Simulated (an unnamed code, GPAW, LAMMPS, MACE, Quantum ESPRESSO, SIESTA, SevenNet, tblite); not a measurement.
# Liquid 67SiO2-18Na2O-15SrO (mol %) at 2550 K (111 atoms) in GPAW

Aim: run liquid 67SiO2-18Na2O-15SrO (mol %) at 2550 K (111 atoms) in GPAW and see how near its forces come to a plane-wave reference.

Main program and level: GPAW 26.7.0; the method is named at each step.

**1. Set-up**

The cell holds 111 atoms: 26 Si, 14 Na, 6 Sr and 65 O. Cell: a = 12.686 Å, b = 12.686 Å, c = 12.686 Å, α = 90.0°, β = 90.0°, γ = 90.0°. 111 atoms (26 Si, 14 Na, 6 Sr, 65 O) placed at random at 2.73 g/cm³, melted at 4000 K for 10 ps at fixed volume with the Morse and Coulomb pair potential with partial charges (Pedone, Malavasi, Menziani, Cormack and Segre, J. Phys. Chem. B 110, 11780 (2006)). Snapshot at the end of a hold of 10 ps at 2550 K and zero pressure.

The yardstick, on the same geometry:

| Quantity | Value |
| --- | --- |
| method | Kohn-Sham DFT, PBE, SSSP efficiency 1.3.0 pseudopotentials, plane waves (Quantum ESPRESSO 7.5); sssp-pbe-1.3.0-efficiency, cutoffs 60/480 Ry, Γ point |
| r.m.s. force component | 2.701 eV/Å |
| longest force | 15.63 eV/Å |
| pressure | 1.902 GPa |
| time | 34 min on 1 thread of Arm Neoverse V2, shared host |
| CPU time | 34 min |

**2. PBE, LCAO dzp, h 0.18 Å**

Method: Kohn-Sham DFT, PBE, PAW, atomic orbitals (dzp).

Input file run.py:

```python
import numpy as np
from ase.io import read
from gpaw import GPAW, FermiDirac
from ase.parallel import parprint as print

atoms = read("structure.xyz")
atoms.calc = GPAW(
    mode="lcao",
    basis="dzp",
    h=0.18,
    xc="PBE",
    kpts={"size": (1, 1, 1), "gamma": True},
    occupations=FermiDirac(0.05),
    maxiter=200,
    symmetry={"point_group": False},
    txt="gpaw.txt",
)
energy = atoms.get_potential_energy(force_consistent=True)
forces = atoms.get_forces()
print(f"energy {energy:.6f} eV")
print("forces (eV/A)")
for i, (a, f) in enumerate(zip(atoms, forces)):
    print(f"{i:4d} {a.symbol:2s} {f[0]:10.5f} {f[1]:10.5f} {f[2]:10.5f}")
print(f"Fermi level {atoms.calc.get_fermi_level():.4f} eV")
for k in range(len(atoms.calc.get_ibz_k_points())):
    for s in range(atoms.calc.get_number_of_spins()):
        e = atoms.calc.get_eigenvalues(kpt=k, spin=s)
        n = np.searchsorted(e, atoms.calc.get_fermi_level())
        print(f"k {k} spin {s} levels about the Fermi level:", np.round(e[max(n - 6, 0):n], 4).tolist(), "|", np.round(e[n:n + 6], 4).tolist())
```

Input file structure.xyz:

```xyz
111
Lattice="12.68591 0.00000 0.00000 0.00000 12.68591 0.00000 0.00000 0.00000 12.68591" Properties=species:S:1:pos:R:3 pbc="T T T"
Si 6.56724 8.94344 8.60346
Si 4.96831 10.95872 7.61548
Si 5.85670 6.81982 6.01020
Si 10.28840 2.87919 6.62674
Si 6.57739 10.92460 4.56173
Si 4.35571 12.02865 1.03352
Si 1.78161 5.72832 9.31590
Si 4.22669 8.90602 0.81076
Si 0.06698 10.59616 9.08590
Si 9.19043 4.89422 2.37150
Si 11.90433 7.63578 8.94712
Si 2.42314 9.29408 7.66229
Si 8.87240 0.78348 8.20182
Si 10.16370 5.34356 7.97779
Si 6.49468 3.39602 1.78300
Si 6.02758 8.30204 3.33018
Si 1.56519 12.55461 2.79978
Si 8.89714 8.04325 2.30896
Si 1.17649 10.06018 4.78462
Si 3.42418 1.29954 7.78293
Si 2.47172 6.28574 6.68966
Si 1.19666 8.22263 2.23132
Si 4.31841 7.23833 10.60441
Si 2.99958 1.88741 4.73248
Si 5.74253 1.06968 3.21829
Si 8.30521 4.76166 5.26262
Na 10.20620 10.46194 2.95937
Na 9.26642 8.63707 11.46565
Na 6.44419 3.50829 7.44993
Na 11.37634 2.35907 2.94503
Na 9.77982 10.33153 8.03690
Na 12.01356 1.29764 9.26642
Na 9.21669 2.16992 0.03717
Na 0.82344 3.84878 7.40730
Na 0.96324 10.88654 0.15337
Na 8.26309 4.77079 10.71084
Na 3.54698 6.27750 0.20906
Na 10.25427 11.91144 11.37901
Na 11.92970 7.89850 12.03880
Na 2.74663 11.48252 10.42782
Sr 10.90620 11.78153 5.69229
Sr 12.11923 5.11648 4.24775
Sr 2.76210 5.09187 3.52859
Sr 3.66750 3.57210 11.65962
Sr 10.08822 8.15907 5.85138
Sr 6.30211 0.72132 10.57891
O 5.47778 7.35504 4.56896
O 2.74751 12.18126 1.91824
O 1.47613 6.69689 2.18515
O 0.16035 0.50185 2.17018
O 1.71552 10.08644 8.75632
O 2.24033 5.28774 7.96498
O 4.22339 6.36769 6.19364
O 7.87376 1.83172 7.89634
O 6.12374 12.55042 4.27020
O 5.87624 10.49226 8.77966
[... 51 atom lines left out ...]
O 12.37092 9.78794 5.67289
O 6.01528 10.69460 6.33255
O 0.97174 11.41567 3.89990
O 6.81246 2.04294 2.82693
```

Command:

```console
$ OMP_NUM_THREADS=1 mpirun -np 2 gpaw python run.py > output.txt
```

Log:

```text
energy -685.462443 eV
forces (eV/A)
   0 Si   -3.01785   -0.56712    0.78523
   1 Si   -1.19604    2.28004   -5.35755
   2 Si   -1.09776    1.04500    2.56401
   3 Si   -2.47959   11.64211   -7.03819
   4 Si   -0.29493    3.63443    5.37516
   5 Si   -6.00167    2.78478   -2.46444
   6 Si   -0.06036    1.75528    8.79731
   7 Si   -4.14444    1.55993    2.38382
   8 Si    1.53346   -1.51620    1.05620
   9 Si   -6.31692   -0.19141   -2.37471
  10 Si    0.48298    2.09719    7.88435
  11 Si    3.58722    4.24434   -6.58408
  12 Si    4.30530   -0.36538    1.18482
  13 Si    1.07162    2.11311   -3.99489
  14 Si    3.25166   -4.59408   -5.45059
  15 Si   -5.03128   -2.01818   -0.29418
  16 Si   -3.93692    2.23137    4.93922
  17 Si   -0.68511   -6.24309    2.91800
  18 Si   -5.11954   -0.05017   -0.67930
  19 Si    9.82095    1.05999   -1.63582
  20 Si    4.12935    3.10132    0.18492
  21 Si    1.62994    2.49467   -1.67036
  22 Si    5.15876   -1.95977    6.13334
  23 Si    0.88286   -0.85622    0.08245
[...]
103 O    -6.99303   -2.28815   -3.32168
 104 O     0.38949   -1.44388    0.91352
 105 O     6.03774   -2.63896   -0.36001
 106 O     1.18008   -4.41338   -0.69664
 107 O    -2.09184    0.86036   -0.94005
 108 O    -0.03378    0.85675   -2.18727
 109 O    -1.05546   -0.41882   -0.35703
 110 O     4.64106    4.30506   -1.64240
Fermi level 1.7962 eV
k 0 spin 0 levels about the Fermi level: [1.1332, 1.2777, 1.2871, 1.3163, 1.433, 1.6705] | [1.9213, 3.0991, 3.3418, 3.5497, 3.6625, 3.9439]
```

gpaw.txt:

```text
Input parameters:
  mode=LCAO(),
  basis={'default': 'dzp'},
  h=0.18,
  kpts=MonkhorstPack(size=(1, 1, 1), gamma=True),
  maxiter=200,
  occupations=Occupations(name='fermi-dirac', width=0.05, fixmagmom=False),
  symmetry=Symmetry(point_group=False),
  xc=XC(name='PBE')
Unit cell  # Å
| periodic |         x |         y |         z |   lengths |    angles |
|----------|-----------|-----------|-----------|-----------|-----------|
|      yes | 12.685910 |  0.000000 |  0.000000 | 12.685910 | 90.000000 |
|      yes |  0.000000 | 12.685910 |  0.000000 | 12.685910 | 90.000000 |
|      yes |  0.000000 |  0.000000 | 12.685910 | 12.685910 | 90.000000 |
Number of symmetries: 1
Symmetry operations  # r_c * U_cc + t_c -> r_c
|   | kind |            matrix            |
|---|------|------------------------------|
| 0 |  E   |  1, 0, 0,  0, 1, 0,  0, 0, 1 |
BZ-sampling:
  Number of BZ points: 1
  Number of IBZ points: 1
  Monkhorst-Pack size: [1, 1, 1]
  Monkhorst-Pack shift: [0, 0, 0]
[... lines left out ...]
Reference energy: -918541.517094  # eV
eigensolver:
density mixing:
  MSR1-Mixer
occupation numbers:
  Fermi-Dirac:
    width: 0.0500  # eV
FastPoissonSolver using
    Stencil: 6*3+1=19 point O(h^6) finite-difference Laplacian
xc functional:
  name: PBE with 2 nearest neighbor stencil
interpolation: tri-quintic # 5. degree polynomial
convergence criteria:
- Maximum [total energy] change in last 3 cyles: 0.0005 eV / valence electron
- Maximum integral of absolute [dens]ity change: 0.0001 electrons / valence electron
- Maximum integral of absolute [eigenst]ate change: 4e-08 eV^2 / valence electron
maximum number of iterations: 200
SCF iterations
|iter     |      energy | eigst |  dens |
|---------|-------------|-------|-------|
|iter:   1| -768.838981 |      c|       |
|iter:   2| -747.112782 |      c| -0.82 |
|iter:   3| -686.369305 |      c| -0.87 |
|iter:   4| -695.031066 |      c| -1.39 |
[...]
|iter:  10| -685.590709 |      c| -2.75 |
|iter:  11| -685.425636 |      c| -2.92 |
|iter:  12| -685.467133c|      c| -3.25 |
|iter:  13| -685.423819c|      c| -3.20 |
|iter:  14| -685.463947c|      c| -3.22 |
|iter:  15| -685.427599c|      c| -3.28 |
|iter:  16| -685.429330c|      c| -3.60 |
|iter:  17| -685.440296c|      c| -3.83 |
|iter:  18| -685.430698c|      c| -3.74 |
|iter:  19| -685.435378c|      c| -4.08c|
Converged in 19 steps
Energy contributions relative to reference atoms: (reference = -918541.517094)
Energy contributions:
  Kinetic:         836.139798
  Coulomb:        -710.392959
  Zero:              8.068608
  External:          0.000000
  Xc:             -819.223759
  Entropy:          -0.054131
  Spinorbit:         0.000000
  ----------------------------
  Free energy:    -685.462443
  Extrapolated:   -685.435378
dipole moment: (-57.251183, -0.453951, -43.158608)  # |e|*Ang
Fermi level: 1.796
Eigenvalues  # (at kpt = [0.000, 0.000, 0.000])
| band index |      eig [eV] | occ [0-2] |
|------------|---------------|-----------|
|          0 |       -34.318 |     2.000 |
|        ... |               |           |
|        318 |         1.064 |     2.000 |
|        319 |         1.079 |     2.000 |
[...]
|        333 |         4.276 |     0.000 |
|        ... |               |           |
|        395 |         8.089 |     0.000 |
Gap: 0.251 eV
Transition (v -> c):
  (s=0, k=0, n=325, [0.00, 0.00, 0.00]) -> (s=0, k=0, n=326, [0.00, 0.00, 0.00])
No difference between direct/indirect transitions
```

Banners, paths, timers and routine set-up lines are dropped from the logs unmarked, and long logs keep their key lines alone; longer cuts are marked.

Compared with the plane-wave run:

```yaml
r_m_s_force_component: 2.974 eV/Å
r_m_s_difference_of_force_components: 403.2 meV/Å
longest_difference_of_force_vectors: 1401 meV/Å
force_difference_over_r_m_s_force: 14.93 %
slope_of_forces_against_the_reference_s: 1.095
correlation_of_force_components: 0.9945
spacing_of_highest_filled_and_lowest_empty_level: 0.2508 eV
```

Length of the force difference by element (eV/Å):

```csv
element,atoms,mean,most
Na,14,0.066,0.12
O,65,0.79,1.4
Si,26,0.51,1.2
Sr,6,0.16,0.24
```

Levels nearest the highest filled one (eV from it): -0.54, -0.39, -0.38, -0.35, -0.24, 0.00, 0.25, 1.43, 1.67, 1.88, 1.99, 2.27.

A closer look about Na34, picked at random: 9 atoms, nearest first, numbered in the order of the input, with positions taken from that point.

```csv
atom,x,y,z,distance (Å),Fx,Fy,Fz (eV/Å)
Na34,0.00,0.00,0.00,0.00,-0.67,-1.39,-0.61
O52,1.42,1.44,0.56,2.10,3.18,-3.00,-6.36
O75,-2.52,0.13,0.37,2.55,1.76,0.85,-1.17
O61,0.60,1.99,-1.81,2.76,-0.74,-0.36,-1.72
Si7,0.96,1.88,1.91,2.84,-0.06,1.76,8.80
O103,-2.16,-0.87,-1.86,2.98,3.51,0.32,-5.35
Si21,1.65,2.44,-0.72,3.03,4.13,3.10,0.18
O102,0.43,0.77,2.90,3.03,1.24,-2.26,1.49
O93,1.08,-0.87,-2.73,3.07,-2.70,5.63,-1.46
```

Atoms are counted from 1 here, from 0 in the log.

Forces lie 15 % from the reference's.

Further runs of this program without a result: GPAW PBE, LCAO sz(dzp), h 0.18 Å (cut off at its time limit); GPAW PBE, LCAO szp(dzp), h 0.18 Å (cut off at its time limit).

**3. Results**

* force difference from the reference: GPAW PBE, LCAO dzp, h 0.18 Å, 15 %

What this shows: The PBE run in local orbitals differs by 15 % (GPAW PBE, LCAO dzp, h 0.18 Å); basis, grid and potentials can all enter. The potentials hold different valence shells: 680 electrons in the reference, 652 in GPAW; this bears on differences. The frame stands for 2550 K, but pressures are static and levels are smeared at 580 K, under the temperature of the frame, which matters where levels are partly filled. The network of bonds at the start is that of the classical potential that made the cell, and needn't be the one that DFT or experiment would give. The electronic-structure runs sample only Γ, in a cell whose shortest periodic width is 13 Å.

[Also dropped from logs without a mark: logging warnings of Python, and SIESTA's first energy breakdown and zero terms.]

[Logs are printed without paths, hosts, clocks, repeated set-up lines and the standing remarks that a program may print on its own settings, such as how far it seeks lower states.]

[Hosts, paths, dates, database ids (printed as entryN), source tags and the programs' standing remarks are cut or masked in the printed files.]
